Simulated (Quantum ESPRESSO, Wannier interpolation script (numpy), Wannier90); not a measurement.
# Fe3Si: intrinsic Hall effects, part 4 of 4

Wanted: a Wannier model of Fe3Si with spin–orbit coupling, checked against the run, and its Hall response.

Quantum ESPRESSO and Wannier90; PBE, plane waves, spinors with spin–orbit coupling; Wannier interpolation.

So far. Step 9 (Sums over the zone): On the meshes from coarse to fine the spin Hall component z:xy at 300 K reads 43, 38 and 41 (hbar/e) S/cm. The last step changes it by about 7 %.

The database entry behind the starting cell is an old determination (1945), so it need not match the best structure at ambient conditions.

## Step 10: Spin Hall conductivity by postw90

Level of this step: PBE plane-wave DFT on spinors with spin-orbit coupling, PseudoDojo norm-conserving fully relativistic potentials; Wannier interpolation, rigid bands, intrinsic parts; majority spin along the axis (Wannier90).

postw90 gives one component by its own formula, as a check of size and sign.

Contents of w.win:

```
(the same file with)
berry = true
berry_task = shc
shc_method = qiao
berry_kmesh = 12 12 12
shc_alpha = 1
shc_beta = 2
shc_gamma = 3
kubo_adpt_smr = false
kubo_smr_fixed_en_width = 0.1
fermi_energy_min = 16.6602
fermi_energy_max = 18.6602
fermi_energy_step = 0.1
```

Launch:

```
$ OMP_NUM_THREADS=1 mpirun -n 4 postw90.x w > shc.out
```

The program printed:

```text
[excerpt: banners, tables of k-points and intermediate centres left out]
                                    SYSTEM
                                    ------
                              Lattice Vectors (Ang)
                    a_1     0.000000   2.827500   2.827500
                    a_2     2.827500   0.000000   2.827500
                    a_3     2.827500   2.827500   0.000000
                   Unit Cell Volume:      45.21035  (Ang^3)
                        Reciprocal-Space Vectors (Ang^-1)
                    b_1    -1.111085   1.111085   1.111085
                    b_2     1.111085  -1.111085   1.111085
                    b_3     1.111085   1.111085  -1.111085
 *----------------------------------------------------------------------------*
 |   Site       Fractional Coordinate          Cartesian Coordinate (Ang)     |
 +----------------------------------------------------------------------------+
 | fe   1   0.50000   0.50000   0.50000   |    2.82750   2.82750   2.82750    |
 | fe   2   0.25000   0.25000   0.25000   |    1.41375   1.41375   1.41375    |
 | fe   3   0.75000   0.75000   0.75000   |    4.24125   4.24125   4.24125    |
 | si   1   0.00000   0.00000   0.00000   |    0.00000   0.00000   0.00000    |
 *----------------------------------------------------------------------------*
 *-------------------------------- POSTW90 -----------------------------------*
 |  Number of Wannier Functions               :                62             |
 |  Number of electrons per state             :                 1             |
 |  Scissor shift applied to conduction bands :             0.000             |
 |  Number of valence bands                   :       not defined             |
 |  Fermi energy     :      21 steps from   16.660 to   18.660 eV             |
[... cut ...]
 | Completeness relation is fully satisfied [Eq. (B1), PRB 56, 12847 (1997)]  |
 +----------------------------------------------------------------------------+
 |                  b_k Vectors (Ang^-1) and Weights (Ang^2)                  |
 |                  ----------------------------------------                  |
 |            No.         b_k(x)      b_k(y)      b_k(z)        w_b           |
 |            ---        --------------------------------     --------        |
 +----------------------------------------------------------------------------+
 |                           b_k Directions (Ang^-1)                          |
 |                           -----------------------                          |
 |            No.           x           y           z                         |
 |            ---        --------------------------------                     |
 +----------------------------------------------------------------------------+
 Reading restart information from file w.chk :
 written on   at 21:53:44 ... done
 Reading overlaps from w.mmn in get_AA_R
 Computed and read Wannier centres different. This can happen for guiding_centres=T
 Reading spin matrices from w.spn in get_SS_R : Created
 Reading spin matrices from w.spn in get_SHC_R : Created
 Reading overlaps from w.mmn in get_SHC_R
 Properties calculated in module  b e r r y
   * Spin Hall Conductivity
     Qiao's SHC (Phys.Rev.B 98.214402)
     Fermi energy scan
 Calculation started
   k-points       wall      diff
 Interpolation grid: 12 12 12
 Using fixed smearing
       fixed smearing width    0.100 eV
 Output data files related to Spin Hall conductivity:
   * w-shc-fermiscan.dat
 All done: postw90 exiting
```

T = 0 K, mesh [12, 12, 12]. Table of spin Hall conductivity, z:xy by shift of the Fermi energy, zero at the Fermi energy typed for the model:

| shift of the Fermi energy (eV) | spin Hall conductivity, z:xy ((hbar/e) S/cm) |
| --- | --- |
| -1.000 | -68.8 |
| -0.900 | -232 |
| -0.800 | -236 |
| -0.700 | -88.9 |
| -0.600 | -202 |
| -0.500 | -173 |
| -0.400 | 610 |
| -0.300 | 148 |
| -0.200 | 134 |
| -0.100 | 33.7 |
| 0.000 | 0 |
| 0.100 | 28.6 |
| 0.200 | 16.7 |
| 0.300 | 36.3 |
| 0.400 | 34.2 |
| 0.500 | 57.5 |
| 0.600 | 26.3 |
| 0.700 | 80.2 |
| 0.800 | 14.7 |
| 0.900 | -34.8 |
| 1.000 | 49.6 |

The scan is centred on the Fermi energy typed for the model. At zero temperature and on this coarse mesh it is a rough check: at zero shift it gives 0, and the dense sum at 300 K gave 40.7 for this component, at a Fermi energy moved by +25 meV. The two also damp close pairs of states differently (0.1 and 0.02 eV), which matters where spin–orbit splittings are that small.

## Step 11: Size in conductance quanta

The volume an atom is 11.30 Å³, and its cube root, d = 2.24 Å, serves as a length scale. One conductance quantum over that length gives (e²/h)/d = 3.874×10⁻⁵ S / 2.24×10⁻⁸ cm = 1729 S/cm. The computed -199 S/cm is -0.12 of that. For a sample with a resistivity of 50 μΩ cm (σ = 2×10⁴ S/cm, a value assumed for the example) the Hall angle would be -199/20000 = -0.99 %.

## Step 12: Results

```json
{
  "state": "ferromagnetic",
  "anomalous Hall conductivity at 300 K (yz, zx, xy)": "0, 0, -199 S/cm",
  "anomalous Nernst conductivity at 300 K": "0, 0, 0.65 A/(m K), in doubt",
  "spin Hall conductivity z:xy (spin:current,field) at 300 K": "41 (hbar/e) S/cm",
  "Wannier functions": "62, miss along the path 8.6 meV r.m.s. near the Fermi energy"
}
```

**Reading.** At 300 K the intrinsic Hall conductivity along the spin axis is -199 S/cm. The spin Hall conductivity z:xy is 41 (hbar/e) S/cm (in doubt, see below). Within ±1.0 eV this spin Hall component is largest in size, about 585, with the Fermi energy shifted by -0.40 eV, and it changes sign in that range; away from zero shift the mesh wasn't checked. In doubt: the Nernst value (not checked against a second model) and the spin Hall value (on the coarsest mesh the averaging over the point group removed a part that isn't small against it). A shift of the Fermi energy by ±0.1 eV moves the largest component between -286 and -178 S/cm. The curvature is concentrated in small spots (up to 237 Å² on the map), which is why the sums need dense meshes. In the results only the spin Hall component with the spin along the moments is given; where spin–orbit splittings are small, it also hangs on the damping of close pairs (0.02 eV here). Only the intrinsic part is computed; wherever there are carriers, scattering adds side-jump and skew parts of either sign. The typed magnetic state was kept; it was not shown to be the lowest, and a real sample may order otherwise.

[Logs and program files are shortened in this print: banners, set-up blocks, solver, clock and traceback lines can be left out without a mark of their own.]

[Logs are printed without paths, hosts, clocks, repeated set-up lines and the standing remarks that a program may print on its own settings, such as how far it seeks lower states.]

[Hosts, paths, dates, database ids (printed as entryN), source tags and the programs' standing remarks are cut or masked in the printed files.]

[Where a cell is said to come from a database of computed structures, the database is the Materials Project.]

[Lattice constants of own cells that a recipe calls measured were typed without a cited source.]

[This study's Quantum ESPRESSO runs used version 7.5.]
